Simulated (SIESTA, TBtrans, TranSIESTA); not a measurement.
# Transport through point contact of two Pd(111) tips, apexes (Pd and Pd) 2.79 Å apart as built, 3 x 3 cell (relaxed at zero bias, lead layers held), part 3 of 4

The experiment to be met: low-temperature conductance histograms of Rh, Pd, Ir and Pt show a single peak, centred between 1.5 and 2.5 G0, taken as a one-atom contact (Quantum properties of atomic-sized conductors (review, 2002), arXiv cond-mat/0208239). A study of how the conductance of point contact of two Pd(111) tips, apexes (Pd and Pd) 2.79 Å apart as built, 3 x 3 cell (relaxed at zero bias, lead layers held) changes with the level of theory. The current runs along the third cell vector; the first and last atoms are layers of the leads.

SIESTA 5.4.2, TBtrans 5.4.2 and TranSIESTA 5.4.2; PBE, numerical atomic orbitals (SZP), PseudoDojo norm-conserving files converted to PSML; other levels are named step by step (the session's first sound run).

So far, conductance (G₀): step 5 (transmission at zero bias, case PBE, SZP, periodic) 1.72; step 7 (case basis SZ) 1.97. Also open channels of the lead: step 5 12.0.

In doubt: a PseudoDojo file used here is known to give poor structures and forces (steps 8, 9, 12), which bears on pressures, cells, forces and phonons.

### 8. The junction at zero bias, case basis DZP

This step: PBE, numerical atomic orbitals (DZP), PseudoDojo norm-conserving files converted to PSML; periodic run of the junction (SIESTA 5.4.2).

Changed here: basis DZP. A smaller basis is cheaper as a rule and a larger one more complete; the conductance shows what that is worth. The electrode was run again at this level first.

DEV.fdf reads:

```
SystemLabel DEV
NumberOfAtoms 71
NumberOfSpecies 1
%block ChemicalSpeciesLabel
  1 46 Pd
%endblock ChemicalSpeciesLabel
LatticeConstant 1.0 Ang
%block LatticeVectors
  8.358002 0.000000 0.000000
  4.179001 7.238242 0.000000
  0.000000 0.000000 25.310125
%endblock LatticeVectors
AtomicCoordinatesFormat Ang
%block AtomicCoordinatesAndAtomicSpecies
  0.000000 0.000000 1.137380 1
  1.393000 2.412747 1.137380 1
  2.786001 4.825495 1.137380 1
  2.786001 0.000000 1.137380 1
  4.179001 2.412747 1.137380 1
  5.572001 4.825495 1.137380 1
  5.572001 0.000000 1.137380 1
  6.965002 2.412747 1.137380 1
  8.358002 4.825495 1.137380 1
  1.393000 0.804249 3.412140 1
  2.786001 3.216997 3.412140 1
  4.179001 5.629744 3.412140 1
  4.179001 0.804249 3.412140 1
  5.572001 3.216997 3.412140 1
  6.965002 5.629744 3.412140 1
  6.965002 0.804249 3.412140 1
  8.358002 3.216997 3.412140 1
  9.751003 5.629744 3.412140 1
  2.786001 1.608498 5.686900 1
  4.179001 4.021246 5.686900 1
  5.572001 6.433993 5.686900 1
  5.572001 1.608498 5.686900 1
  6.965002 4.021246 5.686900 1
  8.358002 6.433993 5.686900 1
  8.358002 1.608498 5.686900 1
  9.751003 4.021246 5.686900 1
  11.144003 6.433993 5.686900 1
  5.571020 4.796874 7.849037 1
  4.203999 2.427180 7.848174 1
  6.939724 2.426208 7.849036 1
  5.571826 3.216896 10.008515 1
  5.572443 3.217252 13.026926 1
  5.571764 4.798334 15.181688 1
  4.204460 2.427446 15.182041 1
  6.941361 2.426123 15.181689 1
  2.786001 1.608498 17.348464 1
  4.179001 4.021246 17.348464 1
  5.572001 6.433993 17.348464 1
  5.572001 1.608498 17.348464 1
  6.965002 4.021246 17.348464 1
  8.358002 6.433993 17.348464 1
  8.358002 1.608498 17.348464 1
  9.751003 4.021246 17.348464 1
  11.144003 6.433993 17.348464 1
  0.000000 0.000000 19.623224 1
  1.393000 2.412747 19.623224 1
  2.786001 4.825495 19.623224 1
  2.786001 0.000000 19.623224 1
  4.179001 2.412747 19.623224 1
  5.572001 4.825495 19.623224 1
  5.572001 0.000000 19.623224 1
  6.965002 2.412747 19.623224 1
  8.358002 4.825495 19.623224 1
  1.393000 0.804249 21.897985 1
  2.786001 3.216997 21.897985 1
  4.179001 5.629744 21.897985 1
  4.179001 0.804249 21.897985 1
  5.572001 3.216997 21.897985 1
  6.965002 5.629744 21.897985 1
  6.965002 0.804249 21.897985 1
  8.358002 3.216997 21.897985 1
  9.751003 5.629744 21.897985 1
  2.786001 1.608498 24.172745 1
  4.179001 4.021246 24.172745 1
  5.572001 6.433993 24.172745 1
  5.572001 1.608498 24.172745 1
  6.965002 4.021246 24.172745 1
  8.358002 6.433993 24.172745 1
  8.358002 1.608498 24.172745 1
  9.751003 4.021246 24.172745 1
  11.144003 6.433993 24.172745 1
%endblock AtomicCoordinatesAndAtomicSpecies
XC.Functional GGA
XC.Authors PBE
PAO.BasisSize DZP
PAO.EnergyShift 0.01 Ry
PAO.SplitNorm 0.15
Mesh.Cutoff 300 Ry
ElectronicTemperature 300 K
Spin non-polarized
MaxSCFIterations 200
SCF.MustConverge true
SCF.DM.Tolerance 0.0001
SCF.H.Tolerance 0.001 eV
SCF.Mixer.Method Pulay
SCF.Mixer.Weight 0.05
SCF.Mixer.History 10
WriteMullikenPop 1
%block kgrid.MonkhorstPack
  4 0 0 0.0
  0 4 0 0.0
  0 0 2 0.0
%endblock kgrid.MonkhorstPack
%block TS.Elecs
  Left
  Right
%endblock TS.Elecs
%block TS.Elec.Left
  HS ELEC.TSHS
  chemical-potential Left
  semi-inf-direction -A3
  electrode-position 1
  bulk false
  Eta 0.0001 eV
  Out-of-core true
  tbt.Out-of-core false
%endblock TS.Elec.Left
%block TS.Elec.Right
  HS ELEC.TSHS
  chemical-potential Right
  semi-inf-direction +A3
  electrode-position end -1
  bulk false
  Eta 0.0001 eV
  Out-of-core true
  tbt.Out-of-core false
%endblock TS.Elec.Right
%block TS.ChemPots
  Left
  Right
%endblock TS.ChemPots
%block TS.ChemPot.Left
  mu V/2
  contour.eq
    begin
      C-Left
      T-Left
    end
%endblock TS.ChemPot.Left
%block TS.Contour.C-Left
  part circle
  from -110.0 eV + V/2 to -10 kT + V/2
  points 40
  method g-legendre
%endblock TS.Contour.C-Left
%block TS.Contour.T-Left
  part tail
  from prev to inf
  points 10
  method g-fermi
%endblock TS.Contour.T-Left
%block TS.ChemPot.Right
  mu -V/2
  contour.eq
    begin
      C-Right
      T-Right
    end
%endblock TS.ChemPot.Right
%block TS.Contour.C-Right
  part circle
  from -110.0 eV - V/2 to -10 kT - V/2
  points 40
  method g-legendre
%endblock TS.Contour.C-Right
%block TS.Contour.T-Right
  part tail
  from prev to inf
  points 10
  method g-fermi
%endblock TS.Contour.T-Right
TS.Elecs.Neglect.Principal true
TS.Contours.Eq.Pole 2.5 eV
%block TS.Contours.nEq
  neq
%endblock TS.Contours.nEq
%block TS.Contour.nEq.neq
  part line
  from -|V|/2 - 5 kT to |V|/2 + 5 kT
  delta 0.02 eV
  method mid-rule
%endblock TS.Contour.nEq.neq
SaveElectrostaticPotential true
DM.UseSaveDM true
SolutionMethod diagon
TS.HS.Save true
```

Launch:

```console
$ OMP_NUM_THREADS=1 mpirun -n 8 siesta DEV.fdf > dzp.scf0.out
```

The log of the run:

```text
[...]
initatomlists: Number of atoms, orbitals, and projectors:     71  1349  1278
siesta: k-grid: Number of k-points = 23
Attempting to read DM from file... Failed...
InitMesh: MESH = 80 x 80 x 270 = 1728000
[...]
iscf     Eharris(eV)        E_KS(eV)     FreeEng(eV)     dDmax    Ef(eV) dHmax(eV)
[...]
scf:   27  -261675.777474  -261675.777543  -261676.227908  0.000100 -5.363317  0.004093
   scf:   28  -261675.777523  -261675.777533  -261676.227910  0.000074 -5.363528  0.003002
   scf:   29  -261675.777515  -261675.777524  -261676.227912  0.000053 -5.363658  0.002029
   scf:   30  -261675.777585  -261675.777555  -261676.227912  0.000048 -5.363736  0.000721
[...]
SCF Convergence by DM+H criterion
max |DM_out - DM_in|         :     0.0000480964
max |H_out - H_in|      (eV) :     0.0007208990
SCF cycle converged after 30 iterations
siesta:         Total = -261675.777555
siesta:         Fermi =      -5.363736
dhscf: Vacuum level (max, mean) =   -0.353136   -0.516700 eV
Job completed
```

It took 36 min on 8 MPI ranks of Arm Neoverse N1, shared host; peak memory 2.5 GiB.

The largest force on an atom between the electrode layers is 0.45 eV/Å; atoms there that the relaxation held count too.

### 9. Transmission at zero bias, case basis DZP

This step: PBE, numerical atomic orbitals (DZP), PseudoDojo norm-conserving files converted to PSML; Hamiltonian of the periodic cell between leads' self-energies (TBtrans 5.4.2).

TBT.fdf reads:

```
TS.Voltage 0 eV
TBT.HS DEV.TSHS
%block TBT.k
  4 0 0 0.0
  0 4 0 0.0
  0 0 1 0.0
%endblock TBT.k
%block TBT.Contour.line
  from -1.02 eV to 1.02 eV
  delta 0.04 eV
  method mid-rule
%endblock TBT.Contour.line
TBT.T.Bulk true
TBT.DOS.Gf true
TBT.T.Eig 5
TBT.Elecs.Eta 0.0001 eV
%include DEV.fdf
```

Launch:

```console
$ OMP_NUM_THREADS=1 mpirun -n 8 tbtrans TBT.fdf > dzp.tbt0.out
```

The log of the run:

```text
[set-up: chosen lines alone; mixer, timer, moment and ruler lines and repeats of a warning are left out throughout]
                           *  WELCOME TO TBtrans  *
reinit: Reading from file TBT.fdf
reinit: System Label: DEV
tbt: Number of transport k-points = 10
tbt: Electronic temperature (reference)             =  300.0000 K
tbt: No applied bias
tbt:           >> Electrodes <<
tbt: >> Left
tbt:   Chemical shift                               =    0.000000 eV
tbt:   Electronic temperature                       =  300.000000 K
[...]
tbt:   Electronic temperature                       =  300.000000 K
tbt:   Electrode self-energy imaginary Eta          =  0.1000E-03 eV
ts:              >> TBtrans contour <<
 Left principal cell is perfect!
 Right principal cell is perfect!
Region (17): [A]-device
  [ 28 -- 44 ]
  [ 1 -- 27 ]
  [ 28 -- 32 ]
  [ 45 -- 71 ]
  [ 32 -- 44 ]
Region (2): [TRI] device region
tbt: [memory] sum of electrode and sparse: 62.048 MB
tbt: Estimated file size of DEV.TBT.nc: 2.653 MB
[...]
Currents (ensure entire Fermi function window):
Left -> Right, V [V] / I [A]:  0.00000     V /  0.00000     A
Left -> Right, V [V] / P [W]:  0.00000     V /  0.00000     W
```

Elapsed: 24 min, on 8 MPI ranks; peak memory 1.4 GiB.

One spin. The transmission by energy, zero at the Fermi level:

| energy (eV) | transmission |
| --- | --- |
| -1.000 | 1.05 |
| -0.920 | 1.06 |
| -0.800 | 1.13 |
| -0.720 | 1.93 |
| -0.640 | 2.40 |
| -0.600 | 2.35 |
| -0.520 | 1.46 |
| -0.440 | 0.968 |
| -0.320 | 1.30 |
| -0.240 | 1.80 |
| -0.160 | 1.93 |
| -0.080 | 2.28 |
| -0.040 | 2.05 |
| 0.000 | 2.14 |
| 0.040 | 1.79 |
| 0.160 | 0.995 |
| 0.240 | 0.896 |
| 0.320 | 0.878 |
| 0.440 | 0.848 |
| 0.520 | 0.829 |
| 0.600 | 0.833 |
| 0.720 | 0.836 |
| 0.800 | 0.841 |
| 0.920 | 0.875 |
| 1.000 | 0.908 |

The conductance is 1.97 G0, 14 % over that of the case PBE, SZP, periodic. The largest eigenchannels at the Fermi level pass 0.94, 0.80 and 0.41 (means over the transverse mesh).

### 10. The junction at zero bias, case functional LDA

This step: LDA, numerical atomic orbitals (SZP), PseudoDojo norm-conserving files converted to PSML; periodic run of the junction (SIESTA 5.4.2).

Changed here: functional LDA. The functional moves the levels of the channel against the Fermi level. The electrode was run again at this level first.

DEV.fdf: that of step 8 with these lines changed.

```diff
@@ -86,5 +86,5 @@
 %endblock AtomicCoordinatesAndAtomicSpecies
-XC.Functional GGA
-XC.Authors PBE
-PAO.BasisSize DZP
+XC.Functional LDA
+XC.Authors PW92
+PAO.BasisSize SZP
 PAO.EnergyShift 0.01 Ry
```

Launch:

```console
$ OMP_NUM_THREADS=1 mpirun -n 8 siesta DEV.fdf > lda.scf0.out
```

The log of the run:

```text
[...]
initatomlists: Number of atoms, orbitals, and projectors:     71   923  1278
siesta: k-grid: Number of k-points = 23
Attempting to read DM from file... Failed...
InitMesh: MESH = 80 x 80 x 270 = 1728000
[...]
iscf     Eharris(eV)        E_KS(eV)     FreeEng(eV)     dDmax    Ef(eV) dHmax(eV)
[...]
scf:   25  -260621.275125  -260621.275170  -260621.745092  0.000078 -6.009565  0.002500
   scf:   26  -260621.275142  -260621.275156  -260621.745093  0.000036 -6.009539  0.001739
   scf:   27  -260621.275129  -260621.275143  -260621.745093  0.000028 -6.009528  0.001626
   scf:   28  -260621.275143  -260621.275143  -260621.745093  0.000014 -6.009525  0.000933
[...]
SCF Convergence by DM+H criterion
max |DM_out - DM_in|         :     0.0000143542
max |H_out - H_in|      (eV) :     0.0009326016
SCF cycle converged after 28 iterations
siesta:         Total = -260621.275143
siesta:         Fermi =      -6.009525
dhscf: Vacuum level (max, mean) =   -0.311280   -0.512544 eV
Job completed
```

It took 14 min on 8 MPI ranks; peak memory 2.1 GiB.

The largest force on an atom between the electrode layers is 0.94 eV/Å; atoms there that the relaxation held count too.

### 11. Transmission at zero bias, case functional LDA

This step: LDA, numerical atomic orbitals (SZP), PseudoDojo norm-conserving files converted to PSML; Hamiltonian of the periodic cell between leads' self-energies (TBtrans 5.4.2).

TBT.fdf is that of step 9.

Launch:

```console
$ OMP_NUM_THREADS=1 mpirun -n 8 tbtrans TBT.fdf > lda.tbt0.out
```

The log of the run:

```text
[set-up: chosen lines alone; mixer, timer, moment and ruler lines and repeats of a warning are left out throughout]
                           *  WELCOME TO TBtrans  *
reinit: Reading from file TBT.fdf
reinit: System Label: DEV
tbt: Number of transport k-points = 10
tbt: Electronic temperature (reference)             =  300.0000 K
tbt: No applied bias
tbt:           >> Electrodes <<
tbt: >> Left
tbt:   Chemical shift                               =    0.000000 eV
tbt:   Electronic temperature                       =  300.000000 K
[...]
tbt:   Electronic temperature                       =  300.000000 K
tbt:   Electrode self-energy imaginary Eta          =  0.1000E-03 eV
ts:              >> TBtrans contour <<
 Left principal cell is perfect!
 Right principal cell is perfect!
Region (17): [A]-device
  [ 28 -- 44 ]
  [ 1 -- 27 ]
  [ 28 -- 32 ]
  [ 45 -- 71 ]
  [ 32 -- 44 ]
Region (2): [TRI] device region
tbt: [memory] sum of electrode and sparse: 33.416 MB
tbt: Estimated file size of DEV.TBT.nc: 1.822 MB
[...]
Currents (ensure entire Fermi function window):
Left -> Right, V [V] / I [A]:  0.00000     V /  0.00000     A
Left -> Right, V [V] / P [W]:  0.00000     V /  0.00000     W
```

Elapsed: 8 min, on 8 MPI ranks; peak memory 0.84 GiB.

One spin. Table of transmission by energy, zero at the Fermi level:

| energy (eV) | transmission |
| --- | --- |
| -1.000 | 1.22 |
| -0.920 | 1.15 |
| -0.880 | 1.15 |
| -0.800 | 1.08 |
| -0.720 | 1.64 |
| -0.640 | 2.30 |
| -0.600 | 2.44 |
| -0.520 | 1.91 |
| -0.440 | 1.22 |
| -0.360 | 0.995 |
| -0.320 | 1.18 |
| -0.240 | 1.88 |
| -0.160 | 1.91 |
| -0.120 | 1.94 |
| -0.080 | 2.08 |
| -0.040 | 1.85 |
| 0.000 | 1.96 |
| 0.040 | 1.57 |
| 0.120 | 1.01 |
| 0.160 | 0.834 |
| 0.240 | 0.789 |
| 0.320 | 0.786 |
| 0.360 | 0.781 |
| 0.440 | 0.772 |
| 0.520 | 0.763 |
| 0.600 | 0.757 |
| 0.640 | 0.756 |
| 0.720 | 0.773 |
| 0.800 | 0.787 |
| 0.880 | 0.801 |
| 0.920 | 0.807 |
| 1.000 | 0.849 |

The conductance is 1.78 G0, 3.2 % over that of the case PBE, SZP, periodic. The largest eigenchannels at the Fermi level pass 0.94, 0.69 and 0.33 (means over the transverse mesh).

### 12. T(E) at 0 V, case transverse k mesh 1×1

This step: PBE, numerical atomic orbitals (SZP), PseudoDojo norm-conserving files converted to PSML; Hamiltonian of the periodic cell between leads' self-energies (TBtrans 5.4.2).

Changed here: transverse k mesh 1×1. Tunnelling and scattering vary across the zone, so the transverse mesh is tested.

TBT.fdf: that of step 11 with these lines changed.

```diff
@@ -3,4 +3,4 @@
 %block TBT.k
-  4 0 0 0.0
-  0 4 0 0.0
+  1 0 0 0.0
+  0 1 0 0.0
   0 0 1 0.0
```

Launch:

```console
$ OMP_NUM_THREADS=1 mpirun -n 8 tbtrans TBT.fdf > gamma.tbt0.out
```

The log of the run:

```text
[set-up: chosen lines alone; mixer, timer, moment and ruler lines and repeats of a warning are left out throughout]
                           *  WELCOME TO TBtrans  *
reinit: Reading from file TBT.fdf
reinit: System Label: DEV
tbt: Number of transport k-points = 1
tbt: Electronic temperature (reference)             =  300.0000 K
tbt: No applied bias
tbt:           >> Electrodes <<
tbt: >> Left
tbt:   Chemical shift                               =    0.000000 eV
tbt:   Electronic temperature                       =  300.000000 K
[...]
tbt:   Electronic temperature                       =  300.000000 K
tbt:   Electrode self-energy imaginary Eta          =  0.1000E-03 eV
ts:              >> TBtrans contour <<
 Left principal cell is perfect!
 Right principal cell is perfect!
Region (17): [A]-device
  [ 28 -- 44 ]
  [ 1 -- 27 ]
  [ 28 -- 32 ]
  [ 45 -- 71 ]
  [ 32 -- 44 ]
Region (2): [TRI] device region
tbt: [memory] sum of electrode and sparse: 33.677 MB
tbt: Estimated file size of DEV.TBT.nc: 195.844 kB
[...]
Currents (ensure entire Fermi function window):
Left -> Right, V [V] / I [A]:  0.00000     V /  0.00000     A
Left -> Right, V [V] / P [W]:  0.00000     V /  0.00000     W
```

It took 51 s on 8 MPI ranks; peak memory 0.85 GiB.

One spin. Table of transmission by energy, zero at the Fermi level:

energy (eV), transmission and a bar from the least value:
```
   -1.000       2.69 ##############################
   -0.920       1.94 ###################
   -0.880       1.44 ############
   -0.800       0.80 ###
   -0.720       1.11 #######
   -0.680       1.64 ###############
   -0.640       1.37 ###########
   -0.600       1.75 ################
   -0.560       2.29 ########################
   -0.520       0.96 #####
   -0.480       1.23 #########
   -0.440       1.08 #######
   -0.360       1.19 ########
   -0.320       1.12 #######
   -0.240       1.06 ######
   -0.160       1.06 ######
   -0.120       1.04 ######
   -0.040       1.29 ##########
    0.000       1.68 ###############
    0.040       1.88 ##################
    0.080       1.92 ###################
    0.120       1.71 ################
    0.160       1.26 #########
    0.240       0.71 #
    0.320       0.61 
    0.360       0.62 
    0.440       0.66 #
    0.520       0.72 ##
    0.600       0.78 ##
    0.640       0.81 ###
    0.720       0.86 ####
    0.800       0.90 ####
    0.880       0.94 #####
    0.920       0.96 #####
    1.000       0.98 #####
```

The conductance is 1.58 G0, 8.2 % under that of the case PBE, SZP, periodic. The largest eigenchannels at the Fermi level pass 0.69, 0.69 and 0.30.

(Continued in part 4 of 4.)

[Logs are printed without paths, hosts, clocks, repeated set-up lines and the standing remarks that a program may print on its own settings, such as how far it seeks lower states.]

[Hosts, paths, dates, database ids (printed as entryN), source tags and the programs' standing remarks are cut or masked in the printed files.]

[The hand estimate by Mott's formula is printed only where it lies within 25 % of the full integral.]
